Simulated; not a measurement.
# K_i (4-fold void) in K2PtC2 (P-3m1), charge +1, part 2 of 2

Wanted: the geometry of K_i (4-fold void) at charge +1 in K2PtC2 (P-3m1), and the states that it brings. We take a cell of 40 host atoms with 1 K put in.

Plane-wave PAW DFT, LDA; relaxation and single points of a defect supercell at fixed charge in a uniform background.

So far: The structure; Relaxation, LDA.

## 3. Single point on the relaxed structure

Level of this step: plane-wave PAW DFT, LDA; single point of a charged defect supercell on the structure relaxed with LDA.

This run also reports how far each state near the gap is spread.

File qp1.point/input.yaml:

```yaml
crystal:
  checkpoint: "../qp1.relax.run"
  host: checkpoint
total_charge: 1
basis:
  ecutwfc: 420
  xc_grid: 2
hamiltonian:
  xc: lda
kpoints:
  mp_grid: { grid: [1, 1, 1], shift: [0.25, 0.25, 0.25] }
scf:
  occupations: { method: fixed }
  max_iter: 100
output:
  forces: true
  eigenvalues: true
  charged_corrections:
    epsilon: [3.57, 3.57, 16.94]
    static_epsilon: [5.69, 5.69, 25.27]
    defect_position: [0.347501, 0.240046, 0.344472]
  eigenstates: { localisation: true }
  populations: true
  band_densities: [{ bands: [v1, v1] }, { bands: [c1, c1] }]
  write_density: true
  write_potential: true
  volumetric_format: npy
checkpoint:
  write: "../qp1.point.run"
  compress: false
  write_wavefunctions: false
  write_every: 100000
```

Command:

```
dft run input.yaml --threads 2 --pin off --max-ram 3768MiB --backend cpu --events-out ev --progress --plain --runs-dir out
```

Numbers of over 12 decimals in the logs are rounded to 6 here.

What it wrote:

```text
[...]
crystal.checkpoint: the structure is that of <dir>, a `relax` run, at its step 6: its result, under lda at a charge of 1 e; 41 atoms read, 0 with a starting moment; no density is read with it (checkpoint.read); crystal.structure_sha256 for this input is
[...]
Crystal: 41 atoms, lattice volume = 883.649 Å³
Basis set: ecut = 420 eV, 17219 PW (Γ), exchange–correlation on 144×144×144 points (8 copies of the dense FFT grid, shifted against one another)
Bands: 221, of which v1, the nominal top of the filled ones, is band 180 counted from 1 (179 counted from 0)
Symmetry: 1 space group operations
[...]
k-points: 1
[...]
SCF iter   1: F=—  HF=-127293.235366 eV  |F-HF|=—  |Δ(HF+E_count)|=         —  Δρ=8.81e-3  dr2=8.01e-1  ethr=1.77e-3  ⟨swp⟩=5.0  Hψ=695  notcnv=0  defer=38
[...]
SCF iter  10: F=-127293.030417 eV  HF=-127293.030417 eV  |F-HF|=2.60e-8  |Δ(HF+E_count)|=   1.59e-8  Δρ=1.56e-6  dr2=4.24e-8  ethr=2.78e-11  ⟨swp⟩=18.0  Hψ=1861  notcnv=0
SCF 1 converged in 10 iterations: F = -127293.030417 eV  dr2 = 4.24e-8
[...]
SCF converged after 10 iterations
Free energy (F): -127293.030417 eV
[...]
Internal energy: -127293.030417 eV  (E = F + TS)
E sigma→0 (E₀):  -127293.030417 eV
Fermi energy:    5.898198 eV
[...]
--- Forces (eV/Å), atoms counted from 1 ---
  atom   1  K     -0.00563987     0.00233015     0.00415741
  atom   2  K      0.00004769     0.00047511    -0.00370061
  atom   3  Pt     0.00086963    -0.00199201     0.00160163
  atom   4  C      0.00144895     0.00046061     0.00253636
  [... 2 atoms left out ...]
  atom   7  K     -0.00222445     0.00235160    -0.00024828
  [... 13 atoms left out ...]
  atom  21  K      0.00965509     0.00248313     0.00262249
  [... 11 atoms left out ...]
  atom  33  Pt    -0.00014853    -0.00106806    -0.00123852
  atom  34  C      0.00057171    -0.00493053     0.00120835
  [... 5 atoms left out ...]
  atom  40  C      0.00042276     0.00141683     0.00774056
  atom  41  K      0.00001238    -0.00252749     0.00194336
  max |Σ_I F_I| component: 1.05e-5 eV/Å
[...]
F Makov-Payne    = n/a  (the rows are of the electrons' constant alone; dft place-levels tells what screens the charge)
[...]
--- Band table (eV) ---
[...]
--- Löwdin populations: 41 sites ---
  site symbol       q [e]
     0      K      8.2562
     1      K      8.2428
     2     Pt     18.0735
     3      C      4.5962
  [... 2 atoms left out ...]
     6      K      8.2922
  [... 13 atoms left out ...]
    20      K      8.2545
  [... 11 atoms left out ...]
    32     Pt     18.0739
    33      C      4.5957
  [... 5 atoms left out ...]
    39      C      4.5684
    40      K      8.2499
  spilling = 0.004547 (of n_electrons = 360.000000)
--- Band densities, each state counted as filled ---
  window                                       electrons  max residual (eV)  cut levels
  bands: [v1, v1]                               2.000000             1.5e-9           0
  bands: [c1, c1]                               2.000000             7.8e-5           0
```

Run time: 27 s. Hardware: 2 threads of Arm Neoverse V2, shared host; peak memory 1.2 GiB.

States next to the filling edge at the first k-point, on the run's own zero (eigenstates.tsv). The participation number counts the atoms that a state is spread over, of 41; bands count from 0.

```csv
spin,band,energy (eV),occupation,participation,largest share on,share
both,174,5.784,2.00,15.8,Pt38,0.14
both,175,5.817,2.00,14.0,Pt8,0.15
both,176,5.839,2.00,17.4,Pt28,0.12
both,177,5.850,2.00,14.6,Pt23,0.13
both,178,5.890,2.00,16.3,Pt18,0.12
both,179,5.898,2.00,14.5,Pt18,0.14
both,180,8.014,0.00,28.3,Pt23,0.08
both,181,8.085,0.00,34.6,Pt33,0.06
both,182,8.115,0.00,35.2,Pt18,0.05
both,183,8.386,0.00,25.7,Pt3,0.08
both,184,8.485,0.00,24.4,Pt18,0.08
```

Under LDA at one point at (¼, ¼, ¼), the highest filled state is spread over 15 of 41 atoms, and the lowest empty one, 2.12 eV above it, is spread over 28 of 41 atoms.

Valence electrons by atom (Löwdin), nearest atoms first, with the excess over far atoms of the same element, which can also hold differences between inequivalent host sites (the log counts sites from 0):

```csv
atom,distance from the centre (Å),electrons,excess
K41,0.68,8.250,-0.019
C34,2.43,4.596,0.015
Pt33,2.44,18.074,0.001
K1,2.64,8.256,-0.012
K21,3.03,8.254,-0.014
K2,3.07,8.243,-0.026
C40,3.15,4.568,-0.012
C4,3.17,4.596,0.016
```

Smooth density of the highest filled band in the bc plane at fractional x = 0.348, through the centre, with atoms of K within 0.45 Å of it.

Ten even steps from '_' (0.00 × 1e-3 Å⁻³) to '@' (2.41 × 1e-3 Å⁻³), each cell a mean:
```
..________________..--**%%%%==::..____________..--====::
____________________..--++==--..______________..::--::..
______________________..::....__________________......__
____________________..::::..____________________....____
______________________::::::..__________________......__
________________________________________________________
____________________::==++--..__________________..::::..
____________________::==++==::..______________..::--::..
____________________..::::::............________......__
____________________..------::..__....________........__
__________________..--**##**--..____________....::----..
..________________..==##@@%%++::____________..::--====::
..________________..--##@@%%==::______________..--====::
____________________::==++++::..______________..::----::
____________________..::::::..__________________......__
____________________..::::::..__________________......__
____________________..::--::..__________________......__
________________________________________________________
____________________::==++--..__________________..::::..
__________________..::++**==::________________..::--::..
____________________..::::::..__..........______......__
____________________..::----::..__......______........__
__________________..--++##**--..____________....::--::..
..________________..==##@@%%++::____________..::--==--::
```
Columns run along b (9.9 Å), rows up along c (10.3 Å). Atoms in or near the plane, at fractional coordinates: K at (0.17, 0.05), K at (0.17, 0.66), K at (0.67, 0.11), K at (0.67, 0.62), K at (0.17, 0.36).

Smooth density of the lowest empty band in the bc plane at fractional x = 0.348, through the centre, with atoms of K within 0.45 Å of it.

Ten even steps from '_' (0.00 × 1e-2 Å⁻³) to '@' (1.36 × 1e-2 Å⁻³), each cell a mean:
```
........______________________________________________..
------::..__________________________________________..::
==++==--::..________________________________________::--
****++==--....__________________....______________..::==
####**==::..__________________......______________..--++
##**++::______________________....________________..--++
**++::..--**::____________________________________..--++
==--..==@@@@--______________________::--..________..--==
--..__--==--::..__________________..--==..________..::--
::..________......__________________..____________....::
::..__________..____________________________________..::
......______________________________________________....
......______________________________________________....
::::..::..----..__________________....______________..::
--::..--++%%++..______________..............________::--
++==..::%%##::........______..................____..--++
%%##==..--++::::::::..______....::::::........____::==##
@@@@**--____..::--::..______....::............__..::==%%
@@@@##==......::::::..______......______________..::==##
####++--......::::....______________::--..______..::==**
++++--....----......______________..++**--________..--==
----..__--@@==____________________..::..__________..::--
....____::++==..____________________________________..::
________..++**::________________________________________
```
Columns run along b (9.9 Å), rows up along c (10.3 Å). Atoms in or near the plane, at fractional coordinates: K at (0.17, 0.05), K at (0.17, 0.66), K at (0.67, 0.11), K at (0.67, 0.62), K at (0.17, 0.36).

Valence density in the bc plane at fractional x = 0.348, through the centre, with atoms of K within 0.45 Å of it. It is the smooth field of the valence electrons, not physical close to the nuclei.

Values in e/Å³, 13 rows by 16 columns, each cell a mean:
```
0.1 0.1 0.4 0.4 0.1 0.1 0.1 0.1 0.0 0.0 0.0 0.0 0.0 0.1 0.1 0.1
0.1 0.0 0.0 0.0 0.0 0.1 0.1 0.1 0.1 0.0 0.0 0.0 0.0 0.1 0.1 0.1
0.1 0.1 0.1 0.1 0.1 0.1 0.2 0.2 0.1 0.0 0.0 0.0 0.0 0.1 0.2 0.2
0.1 0.4 1.8 1.7 0.3 0.1 0.2 0.2 0.1 0.1 0.3 0.3 0.1 0.1 0.2 0.2
0.1 0.7 3.3 3.1 0.6 0.1 0.1 0.1 0.1 0.7 3.0 2.9 0.6 0.1 0.1 0.1
0.1 0.1 0.6 0.5 0.1 0.1 0.1 0.1 0.1 0.5 2.3 2.2 0.4 0.1 0.1 0.1
0.1 0.1 0.1 0.1 0.1 0.1 0.1 0.1 0.1 0.0 0.1 0.1 0.0 0.1 0.1 0.1
0.1 0.5 2.2 2.1 0.4 0.1 0.1 0.1 0.1 0.0 0.0 0.0 0.0 0.1 0.1 0.1
0.1 0.7 3.0 2.9 0.6 0.1 0.1 0.1 0.1 0.0 0.0 0.0 0.0 0.1 0.1 0.1
0.1 0.1 0.4 0.3 0.1 0.1 0.2 0.2 0.1 0.0 0.0 0.0 0.0 0.1 0.2 0.2
0.1 0.1 0.1 0.1 0.1 0.1 0.1 0.1 0.1 0.3 1.3 1.2 0.2 0.1 0.1 0.2
0.1 0.4 2.1 2.0 0.4 0.1 0.1 0.1 0.1 0.8 3.5 3.3 0.7 0.1 0.1 0.1
0.1 0.7 3.1 3.0 0.6 0.1 0.1 0.1 0.1 0.2 0.9 0.9 0.2 0.1 0.1 0.1
```
Columns run along b (9.9 Å), rows up along c (10.3 Å). Atoms in or near the plane, at fractional coordinates: K at (0.17, 0.05), K at (0.17, 0.66), K at (0.67, 0.11), K at (0.67, 0.62), K at (0.17, 0.36).

From the caveats of place-levels on the LDA run of this state at one point at (¼, ¼, ¼), each cut to its opening words:

- charge +1: how wide its charge is, is not read beside other atoms or cores, and a band state would take no correction
- charge +1: its displacements don't fall off away from the defect: farther atoms stand 0.061 Å off the host's places

## 4. What came out

| Item | Value |
| --- | --- |
| charge | +1 |
| total moment | none, the run has no spin polarisation |
| energy gained in the first finished relaxation of this state as set up | 3.10 eV, from the start as set up |
| largest displacement from the places given at the start | 0.69 Å |
| neighbours of K41 | C 2.92, C 2.93, C 2.93, K 3.06, K 3.06, Pt 3.06, K 3.06, K 3.07, Pt 3.07, Pt 3.07 Å |
| correction by place-levels, image charge and alignment (LDA) | 0.45 eV |
| highest filled state at the first k-point | spread over 15 of 41 atoms |
| lowest empty state at the first k-point | 2.12 eV above it, spread over 28 of 41 atoms |

What this shows: At charge +1 the cell relaxes by 3.10 eV from its start (a figure that depends in part on that start) in its first finished relaxation; after the last one (LDA) atoms stand up to 0.69 Å from the places given at the start; at the first k-point the highest filled state is spread over 15 of 41 atoms and the lowest empty one lies 2.12 eV above it. place-levels (LDA) holds charge +1 at 0 μB, and puts (+1/0) at 0.92 eV (with band filling) above the valence top, with a gap of 0.90 eV. The energy fell by 3.099 eV from the randomly displaced start; against the sites as typed, K41 ends farthest off, by 0.69 Å, once the mean shift is taken out. K41 ends 0.68 Å from where it was put, so the defect's name tells the start alone. Keep in mind: one k-point off the zone centre stands for the whole zone; LDA makes the gap too small and tends to spread out bound carriers; spin–orbit coupling, which can matter with heavy atoms, is left out.

[Logs are printed without paths, hosts, clocks, repeated set-up lines and the standing remarks that a program may print on its own settings, such as how far it seeks lower states.]

[Hosts, paths, dates, database ids (printed as entryN), source tags and the programs' standing remarks are cut or masked in the printed files.]

[A defect's name tells the site on which it was built; relaxed atoms can leave that site.]

[For some hosts the program warned that the k-mesh of the response run may be too coarse for force constants and the static dielectric constant; such warnings are not shown here.]
